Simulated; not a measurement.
# WSO (model structure): what the settings do to the optical spectrum

Settings are changed, step by step, from a base run on WSO (model structure). The cell was made here by substitution or stacking, whether or not such a phase is known.

Program: an electronic-structure code. Level of theory: DFT, PBE, plane-wave PAW, default files, scalar-relativistic, independent-particle optical response without local fields. Results are calculated unless marked as measured.

## (1) Starting point

The cell holds 3 atoms: 1 W, 1 S and 1 O. Its edges and angles: a = 2.883 Å, b = 2.883 Å, c = 29.449 Å, α = 90.0°, β = 90.0°, γ = 120.0°. The S of the upper face replaced by O in a single layer of WS2. Vacuum lies along c. The height across the vacuum is the one that the program set for its solve, not the one typed.

As a file:

```cif
data_structure
_symmetry_space_group_name_H-M 'P 1'
_symmetry_Int_Tables_number 1
_cell_length_a 2.8831
_cell_length_b 2.8831
_cell_length_c 29.4493
_cell_angle_alpha 90.000
_cell_angle_beta 90.000
_cell_angle_gamma 120.000
_cell_volume 212.00
loop_
_atom_site_label
_atom_site_type_symbol
_atom_site_fract_x
_atom_site_fract_y
_atom_site_fract_z
_atom_site_occupancy
W1 W 0.66667 0.33333 0.32461 1
S2 S 0.00000 0.00000 0.27665 1
O3 O 0.00000 0.00000 0.37257 1
```

## (2) Relaxation

Spectra hang on bond lengths, so the cell is first brought to its minimum.

This step: DFT, PBE, plane-wave PAW, default files, scalar-relativistic, relaxation.

Contents of input.yaml:

```yaml
crystal:
  lattice:
    - [2.88313619, 0.0, 0.0]
    - [-1.44156809, 2.49686918, 0.0]
    - [0.0, 0.0, 19.11892362]
  atoms:
    - { symbol: W, position: [0.66666667, 0.33333333, 0.5] }
    - { symbol: S, position: [0.0, 0.0, 0.42612978] }
    - { symbol: O, position: [0.0, 0.0, 0.57387022] }
  periodic: [true, true, false]
kpoints:
  mp_grid: { grid: [11, 11, 1] }
scf:
  occupations: { method: fermi_dirac, width: 0.05 }
hamiltonian:
  xc: pbe
  pseudopotentials: { kind: paw }
output:
  forces: true
  stress: true
relax:
  f_tol: 0.02
  max_steps: 50
  cell: {}
```

Run with:

```sh
dft run input.yaml --threads 4 --pin off --max-ram 8192MiB --backend cpu --events-out ev --progress --plain --runs-dir out
```

Numbers of over 12 decimals in the logs are rounded to 6 here.

The log of the run:

```text
[...]
cell:  # Å, volume = 230.3297 Å³
    - [3.005193, -3.008961072239864e-9, 0]
    - [-1.502596, 2.602573, 0]
    - [0, 0, 29.449276]
  atoms:
    - { symbol: W, position: [0.666667, 0.333333, 0.329917] }
    - { symbol: S, position: [-1.161798645955021e-17, -6.216934057219386e-17, 0.274403] }
    - { symbol: O, position: [-1.135729755296966e-17, -6.234739440598292e-17, 0.369503] }
[key lines of the parts left out:]
SCF converged after 7 iterations
Free energy (F): -11855.677151 eV
Fermi energy:    -4.829304 eV
P = ½ c Tr σ = 0.0146 N/m
```

Elapsed: 14 s, on 4 threads of Intel Xeon Platinum 8488C (Sapphire Rapids), shared host; peak memory 0.53 GiB.

With the open boundary the program solves in a cell lengthened to 29.4 Å along the normal; volumes below are of that cell.

Relaxation path:

| step | energy less that of the first step (eV) | largest force component (eV/Å) | volume (Å³) |
| --- | --- | --- | --- |
| 1 | 0.0000 | 11.2237 | 212.00 |
| 2 | -1.4567 | 1.6181 | 233.20 |
| 3 | -1.5241 | 0.1708 | 229.25 |
| 4 | -1.5247 | 0.0152 | 230.13 |
| 5 | -1.5248 | 0.0071 | 229.94 |
| 6* | -1.5361 | 0.0075 | 229.94 |
| 7 | -1.5360 | 0.0004 | 230.33 |
| 8* | -1.5362 | 0.0004 | 230.33 |

Relaxation steps marked * repeat the geometry before them on a plane-wave basis chosen anew for their cell, so energy and pressure can jump there.

The run keeps the 6 symmetry operations that it works with, so distortions that break them were not tested.

| cell as run | before | after | change |
| --- | --- | --- | --- |
| a (Å) | 2.883 | 3.005 | +4.2 % |
| b (Å) | 2.883 | 3.005 | +4.2 % |

The atoms that moved most (Å, along periodic axes as changes of fractional coordinates times the final cell, across vacuum about the mean position):

| atom | dx | dy | dz | length |
| --- | --- | --- | --- | --- |
| W1 | 0.000 | 0.000 | 0.156 | 0.156 |
| O3 | 0.000 | 0.000 | -0.090 | 0.090 |
| S2 | 0.000 | 0.000 | -0.066 | 0.066 |

The relaxed structure:

```xyz
3
Lattice="3.0052 0.0000 0.0000 -1.5026 2.6026 0.0000 0.0000 0.0000 29.4493" Properties=species:S:1:pos:R:3
W     1.5026    0.8675    9.7158
S     0.0000    0.0000    8.0810
O     0.0000    0.0000   10.8816
```

The relaxation ends with a largest force component of 3.6e-4 eV/Å.

## (3) Spectrum

With the density converged, the vertical transitions are summed over the zone.

This step: DFT, PBE, plane-wave PAW, default files, scalar-relativistic, independent-particle optical response without local fields.

Contents of input.yaml:

```yaml
crystal:
  lattice:
    - [3.0051928277, -3.0e-09, 0.0]
    - [-1.5025964112, 2.6025733335, 0.0]
    - [0.0, 0.0, 29.4492763759]
  atoms:
    - { symbol: W, position: [0.6666666667, 0.3333333333, 0.3299165863] }
    - { symbol: S, position: [0.0, 0.0, 0.2744034976] }
    - { symbol: O, position: [0.0, 0.0, 0.3695030099] }
  periodic: [true, true, false]
kpoints:
  mp_grid: { grid: [10, 10, 1] }
scf:
  occupations: { method: fixed }
hamiltonian:
  xc: pbe
  pseudopotentials: { kind: paw }
output:
  optics:
    e_range: [0, 10]
    de: 0.05
    sigma: 0.1
    nscf_kmesh: { grid: [18, 18, 1] }
    bands: { spectra_wanted_up_to: 10 }
```

The log of the run:

```text
[...]
Crystal: 3 atoms, lattice volume = 230.330 Å³
Basis set: ecut = 420 eV, 4359 PW (Γ)
Bands: 17, of which v1, the nominal top of the filled ones, is band 13 counted from 1 (12 counted from 0)
[...]
k-points: 14 of 100 (time reversal used)
[...]
SCF 1 converged in 14 iterations: F = -11855.677212 eV  dr2 = 5.91e-12
[...]
SCF converged after 14 iterations
Free energy (F): -11855.677212 eV
[...]
Fermi energy:    -5.614620 eV
[...]
(head of the table of spectra)
# eps_inf(xx yy zz) = 3.327082 3.327082 2.126740
# eps_inf_bands = all
# eps_inf_summed_bands(xx yy zz) = 3.289267 3.289267 2.076023
# eps_inf_completed(xx yy zz) = 3.327082 3.327082 2.126740
# k_sum = mesh_cells
# eps2_relative_error = 0.0008
# eps_inf_relative_error = 0.0040
# f_sum_n_eff(xx yy zz) = 17.221602 17.221602 16.375083 of n_electrons = 26.000000
# f_sum_n_eff_momentum_only(xx yy zz) = 16.744074 16.744074 16.089027
# n_bands = 34
# n_bands_set_by = photon_energy
# valid_up_to_ev = 14.661568
# evaluated_top_ev = 91.300000
# all_electron_strengths = true
# band_completion = completed
# lanczos_steps = 10
# wanted_up_to_ev = 10.000000
# change_inside_cells = 0.0006 (estimated)
```

Elapsed: 19 s, on 4 threads; peak memory 1 GiB; 73 s of CPU time.

This step gave:

```
static polarisability along x                         : 5.454 Å
onset (0.5 % absorbance, or the direct gap if higher) : 2.328 eV
strongest absorbance peak                             : 4.955 eV
peak absorbance                                       : 27.90 %
least direct gap on the mesh                          : 2.328 eV
bands summed                                          : 34
spectra valid up to                                   : 14.66 eV
program's estimate of the k-sum error in Im epsilon   : 0.08 %
electrons in the f-sum                                : 17.22
```

The absorbance of the free sheet, E ∥ x or y has structure finer than the step of the table below, so its rows give means over 0.25 eV, whole bins alone (the curve runs from 0 to 10 eV). Peaks (eV: height): 3.300: 16.1, 4.200: 18.1, 4.950: 27.9, 8.550: 17.6.

Table of absorbance of the free sheet, E ∥ x or y by photon energy; means over each step:

photon energy (eV), absorbance of the free sheet, E ∥ x or y (%) and a bar:
```
     1.75        0.0 
     2.00        0.0 
     2.25        2.5 ###
     2.50       10.1 ############
     2.75       12.0 ##############
     3.00       13.0 ###############
     3.25       15.1 ##################
     3.50       11.9 ##############
     3.75        8.4 ##########
     4.00        8.6 ##########
     4.25       15.0 ##################
     4.50       11.5 ##############
     4.75       17.7 #####################
     5.00       25.3 ##############################
     5.25       16.6 ####################
     5.50       13.9 ################
     5.75       14.5 #################
     6.00       16.2 ###################
     6.25       13.5 ################
     6.50       11.7 ##############
     6.75       10.1 ############
     7.00       10.1 ############
     7.25       12.3 ###############
     7.50       13.9 ################
     7.75       13.5 ################
     8.00       11.6 ##############
     8.25       14.3 #################
     8.50       16.6 ####################
     8.75       13.7 ################
     9.00       13.3 ################
     9.25       10.5 ############
     9.50        9.1 ###########
     9.75        9.7 ###########
```

## (4) Sum at the mesh points, 18×18×1

Without k·p interpolation the sum runs over the mesh points alone, as most programs do it; it is cheaper and noisier.

Changes to input.yaml since step 3:

```diff
@@ -23,2 +23,3 @@
     nscf_kmesh: { grid: [18, 18, 1] }
+    kdotp_interpolation: "off"
     bands: { spectra_wanted_up_to: 10 }
```

The log of the run:

```text
[...]
Crystal: 3 atoms, lattice volume = 230.330 Å³
Basis set: ecut = 420 eV, 4359 PW (Γ)
Bands: 17, of which v1, the nominal top of the filled ones, is band 13 counted from 1 (12 counted from 0)
[...]
k-points: 14 of 100 (time reversal used)
[...]
SCF 1 converged in 14 iterations: F = -11855.677212 eV  dr2 = 5.91e-12
[...]
SCF converged after 14 iterations
Free energy (F): -11855.677212 eV
[...]
Fermi energy:    -5.614620 eV
[...]
(head of the table of spectra)
# eps_inf(xx yy zz) = 3.326815 3.326815 2.126656
# eps_inf_bands = all
# eps_inf_summed_bands(xx yy zz) = 3.288982 3.288982 2.075903
# eps_inf_completed(xx yy zz) = 3.326815 3.326815 2.126656
# k_sum = mesh_points (output.optics.kdotp_interpolation: off)
# eps_inf_relative_error = 0.0059
# f_sum_n_eff(xx yy zz) = 17.224382 17.224382 16.374880 of n_electrons = 26.000000
# f_sum_n_eff_momentum_only(xx yy zz) = 16.744408 16.744408 16.085818
# n_bands = 34
# n_bands_set_by = photon_energy
# valid_up_to_ev = 14.771552
# evaluated_top_ev = 91.050000
# all_electron_strengths = true
# band_completion = completed
# lanczos_steps = 9
# wanted_up_to_ev = 10.000000
```

Run time: 12 s. Hardware: 4 threads; peak memory 0.71 GiB; 46 s of CPU time.

Read-outs, printed or worked out from the files:

* static polarisability along x: 5.453 Å
* spectra valid up to: 14.77 eV

The sum runs over mesh points 0.13 Å⁻¹ apart with no interpolation, so peaks are partly noise of the mesh and static values carry its error.

The absorbance of the free sheet has structure finer than the step of the table below, so its rows give means over 0.5 eV, whole bins alone (the curve runs from 0 to 10 eV). Peaks (eV: height): base run 3.30: 16.1, 4.20: 18.1, 4.95: 27.9, 8.55: 17.6; sum at the mesh points, 18×18×1 3.20: 15.3, 4.20: 18.4, 4.95: 27.8, 5.95: 17.1, 8.55: 18.0, 8.95: 15.8.

The runs together. The absorbance of the free sheet by photon energy; means over each step:

| photon energy (eV) | base run (%) | sum at the mesh points, 18×18×1 (%) |
| --- | --- | --- |
| 1.5 | 0 | 0 |
| 2.0 | 0.136 | 0.133 |
| 2.5 | 9.06 | 9.30 |
| 3.0 | 13.2 | 13.1 |
| 3.5 | 12.2 | 11.9 |
| 4.0 | 10.5 | 10.6 |
| 4.5 | 12.7 | 12.6 |
| 5.0 | 22.4 | 22.4 |
| 5.5 | 14.3 | 14.2 |
| 6.0 | 15.5 | 15.8 |
| 6.5 | 11.6 | 11.6 |
| 7.0 | 10.3 | 9.88 |
| 7.5 | 13.7 | 13.8 |
| 8.0 | 12.4 | 12.3 |
| 8.5 | 15.7 | 15.6 |
| 9.0 | 12.6 | 12.7 |
| 9.5 | 9.52 | 9.45 |

The static polarisability stays at 5.45 Å and the least direct gap stays at 2.33 eV, in 64 % of the base run's time.

## (5) Functional PBEsol

Another local or semilocal functional on the same cell shows how much of the result is the choice of functional.

This step: DFT, PBEsol, plane-wave PAW, default files, scalar-relativistic, independent-particle optical response without local fields.

Changes to input.yaml since step 4:

```diff
@@ -15,3 +15,3 @@
 hamiltonian:
-  xc: pbe
+  xc: pbesol
   pseudopotentials: { kind: paw }
@@ -23,3 +23,2 @@
     nscf_kmesh: { grid: [18, 18, 1] }
-    kdotp_interpolation: "off"
     bands: { spectra_wanted_up_to: 10 }
```

The log of the run:

```text
[...]
Crystal: 3 atoms, lattice volume = 230.330 Å³
Basis set: ecut = 420 eV, 4359 PW (Γ)
Bands: 17, of which v1, the nominal top of the filled ones, is band 13 counted from 1 (12 counted from 0)
[...]
k-points: 14 of 100 (time reversal used)
[...]
SCF 1 converged in 14 iterations: F = -11703.809245 eV  dr2 = 3.97e-13
[...]
SCF converged after 14 iterations
Free energy (F): -11703.809245 eV
[...]
Fermi energy:    -5.658731 eV
[...]
(head of the table of spectra)
# eps_inf(xx yy zz) = 3.350320 3.350320 2.133016
# eps_inf_bands = all
# eps_inf_summed_bands(xx yy zz) = 3.312893 3.312893 2.082513
# eps_inf_completed(xx yy zz) = 3.350320 3.350320 2.133016
# k_sum = mesh_cells
# eps2_relative_error = 0.0008
# eps_inf_relative_error = 0.0042
# f_sum_n_eff(xx yy zz) = 17.289943 17.289943 16.426505 of n_electrons = 26.000000
# f_sum_n_eff_momentum_only(xx yy zz) = 16.823717 16.823717 16.152784
# n_bands = 34
# n_bands_set_by = photon_energy
# valid_up_to_ev = 14.757599
# evaluated_top_ev = 91.300000
# all_electron_strengths = true
# band_completion = completed
# lanczos_steps = 9
# wanted_up_to_ev = 10.000000
# change_inside_cells = 0.0006 (estimated)
```

Wall time 19 s (4 threads); peak memory 1 GiB.

This step gave:

```
static polarisability along x                         : 5.508 Å
onset (0.5 % absorbance, or the direct gap if higher) : 2.307 eV
strongest absorbance peak                             : 4.938 eV
peak absorbance                                       : 28.08 %
least direct gap on the mesh                          : 2.307 eV
spectra valid up to                                   : 14.76 eV
electrons in the f-sum                                : 17.29
```

The absorbance of the free sheet has structure finer than the step of the table below, so its rows give means over 0.25 eV, whole bins alone (the curve runs from 0 to 10 eV). Peaks (eV: height): base run 3.300: 16.1, 4.200: 18.1, 4.950: 27.9, 8.550: 17.6; functional PBEsol 3.300: 16.1, 4.200: 18.4, 4.950: 28.0, 5.950: 17.1, 8.550: 17.9.

The runs together. The absorbance of the free sheet by photon energy; means over each step:

| photon energy (eV) | base run (%) | functional PBEsol (%) |
| --- | --- | --- |
| 1.75 | 0 | 0 |
| 2.00 | 0.00577 | 0.0130 |
| 2.25 | 2.47 | 2.83 |
| 2.50 | 10.1 | 9.88 |
| 2.75 | 12.0 | 12.1 |
| 3.00 | 13.0 | 13.1 |
| 3.25 | 15.1 | 15.1 |
| 3.50 | 11.9 | 11.7 |
| 3.75 | 8.42 | 8.25 |
| 4.00 | 8.63 | 8.89 |
| 4.25 | 15.0 | 15.5 |
| 4.50 | 11.5 | 12.6 |
| 4.75 | 17.7 | 18.9 |
| 5.00 | 25.3 | 25.2 |
| 5.25 | 16.6 | 16.2 |
| 5.50 | 13.9 | 13.7 |
| 5.75 | 14.5 | 15.0 |
| 6.00 | 16.2 | 16.5 |
| 6.25 | 13.5 | 13.1 |
| 6.50 | 11.7 | 11.8 |
| 6.75 | 10.1 | 9.85 |
| 7.00 | 10.1 | 10.1 |
| 7.25 | 12.3 | 12.5 |
| 7.50 | 13.9 | 13.8 |
| 7.75 | 13.5 | 13.4 |
| 8.00 | 11.6 | 11.6 |
| 8.25 | 14.3 | 14.3 |
| 8.50 | 16.6 | 16.8 |
| 8.75 | 13.7 | 13.8 |
| 9.00 | 13.3 | 13.4 |
| 9.25 | 10.5 | 10.8 |
| 9.50 | 9.10 | 9.30 |
| 9.75 | 9.67 | 9.57 |

The static polarisability goes from 5.45 to 5.51 Å, the least direct gap goes from 2.33 to 2.31 eV, the onset goes from 2.33 to 2.31 eV and the strongest peak goes from 4.95 to 4.94 eV, at about the same cost.

## (6) One more variant

In this try the input is made faulty on purpose, to show what that does.

This step: DFT, PBE, plane-wave PAW, default files, scalar-relativistic, independent-particle optical response without local fields.

Changes to input.yaml since step 5:

```diff
@@ -14,4 +14,5 @@
   occupations: { method: fixed }
+  max_iter: 60
 hamiltonian:
-  xc: pbesol
+  xc: pbe
   pseudopotentials: { kind: paw }
@@ -24 +25,2 @@
     bands: { spectra_wanted_up_to: 10 }
+    scheme: lorentzian
```

The log of the run:

```text
Error: YAML parse error: error: line 26 column 5: unknown variant `lorentzian`, expected one of fermi_dirac, gaussian, methfessel_paxton
  --> <input>:26:5
   |
24 |     nscf_kmesh: { grid: [18, 18, 1] }
25 |     bands: { spectra_wanted_up_to: 10 }
26 |     scheme: lorentzian
   |     ^ unknown variant `lorentzian`, expected one of fermi_dirac, gaussian, methfessel_paxton
```

It took 0.03 s on 4 threads; peak memory 0.03 GiB.

The run ended with an error.

The program's message: “Error: YAML parse error: error: line 26 column 5: unknown variant `lorentzian`, expected one of fermi_dirac, gaussian, methfessel_paxton”

The change that led to it: output.optics.scheme = "lorentzian".

The cure is to go back to the base run's input.

## (7) Spin-orbit coupling

Does spin-orbit coupling matter here? It needs spinor wave functions, so it costs several times more.

This step: DFT, PBE, plane-wave PAW, default files, with spin-orbit coupling, independent-particle optical response without local fields.

Changes to input.yaml since step 6:

```diff
@@ -14,6 +14,8 @@
   occupations: { method: fixed }
-  max_iter: 60
 hamiltonian:
   xc: pbe
-  pseudopotentials: { kind: paw }
+  pseudopotentials: { kind: paw_fr }
+magnetization:
+  noncollinear: true
+  spin_orbit: true
 output:
@@ -25,2 +27 @@
     bands: { spectra_wanted_up_to: 10 }
-    scheme: lorentzian
```

The log of the run:

```text
[...]
Crystal: 3 atoms, lattice volume = 230.330 Å³
Basis set: ecut = 420 eV, 4359 PW (Γ)
Bands: 34, of which v1, the nominal top of the filled ones, is band 26 counted from 1 (25 counted from 0)
[...]
k-points: 14 of 100 (time reversal used)
[...]
SCF 1 converged in 17 iterations: F = -11880.278061 eV  dr2 = 1.63e-12
[...]
SCF converged after 17 iterations
Magnetization: |M| = 0.0000 μB,  M = (+0.0000, +0.0000, +0.0000) μB
[...]
Free energy (F): -11880.278061 eV
[...]
Fermi energy:    -5.610830 eV
[...]
(head of the table of spectra)
# eps_inf(xx yy zz) = 3.346669 3.346669 2.127966
# eps_inf_bands = all
# eps_inf_summed_bands(xx yy zz) = 3.306051 3.306051 2.074789
# eps_inf_completed(xx yy zz) = 3.346669 3.346669 2.127966
# k_sum = mesh_cells
# eps2_relative_error = 0.0006
# eps_inf_relative_error = 0.0041
# f_sum_n_eff(xx yy zz) = 17.017027 17.017027 16.199834 of n_electrons = 26.000000
# f_sum_n_eff_momentum_only(xx yy zz) = 16.592872 16.592872 15.981610
# n_bands = 66
# n_bands_set_by = photon_energy
# valid_up_to_ev = 13.643000
# evaluated_top_ev = 90.250000
# all_electron_strengths = true
# band_completion = completed
# lanczos_steps = 10
# wanted_up_to_ev = 10.000000
# change_inside_cells = 0.0005 (estimated)
```

Run time: 1.8 min. Hardware: 4 threads; peak memory 2 GiB; 6.7 min of CPU time.

Read-outs, printed or worked out from the files:

| Quantity | Value |
| --- | --- |
| static polarisability along x | 5.499 Å |
| onset (0.5 % absorbance, or the direct gap if higher) | 2.181 eV |
| strongest absorbance peak | 5.027 eV |
| peak absorbance | 21.46 % |
| least direct gap on the mesh | 2.181 eV |
| bands summed | 66 |
| spectra valid up to | 13.64 eV |
| program's estimate of the k-sum error in Im epsilon | 0.06 % |
| electrons in the f-sum | 17.02 |

[end of part 1 of 2]

[Logs are printed without paths, hosts, clocks, repeated set-up lines and the standing remarks that a program may print on its own settings, such as how far it seeks lower states.]

[Hosts, paths, dates, database ids (printed as entryN), source tags and the programs' standing remarks are cut or masked in the printed files.]
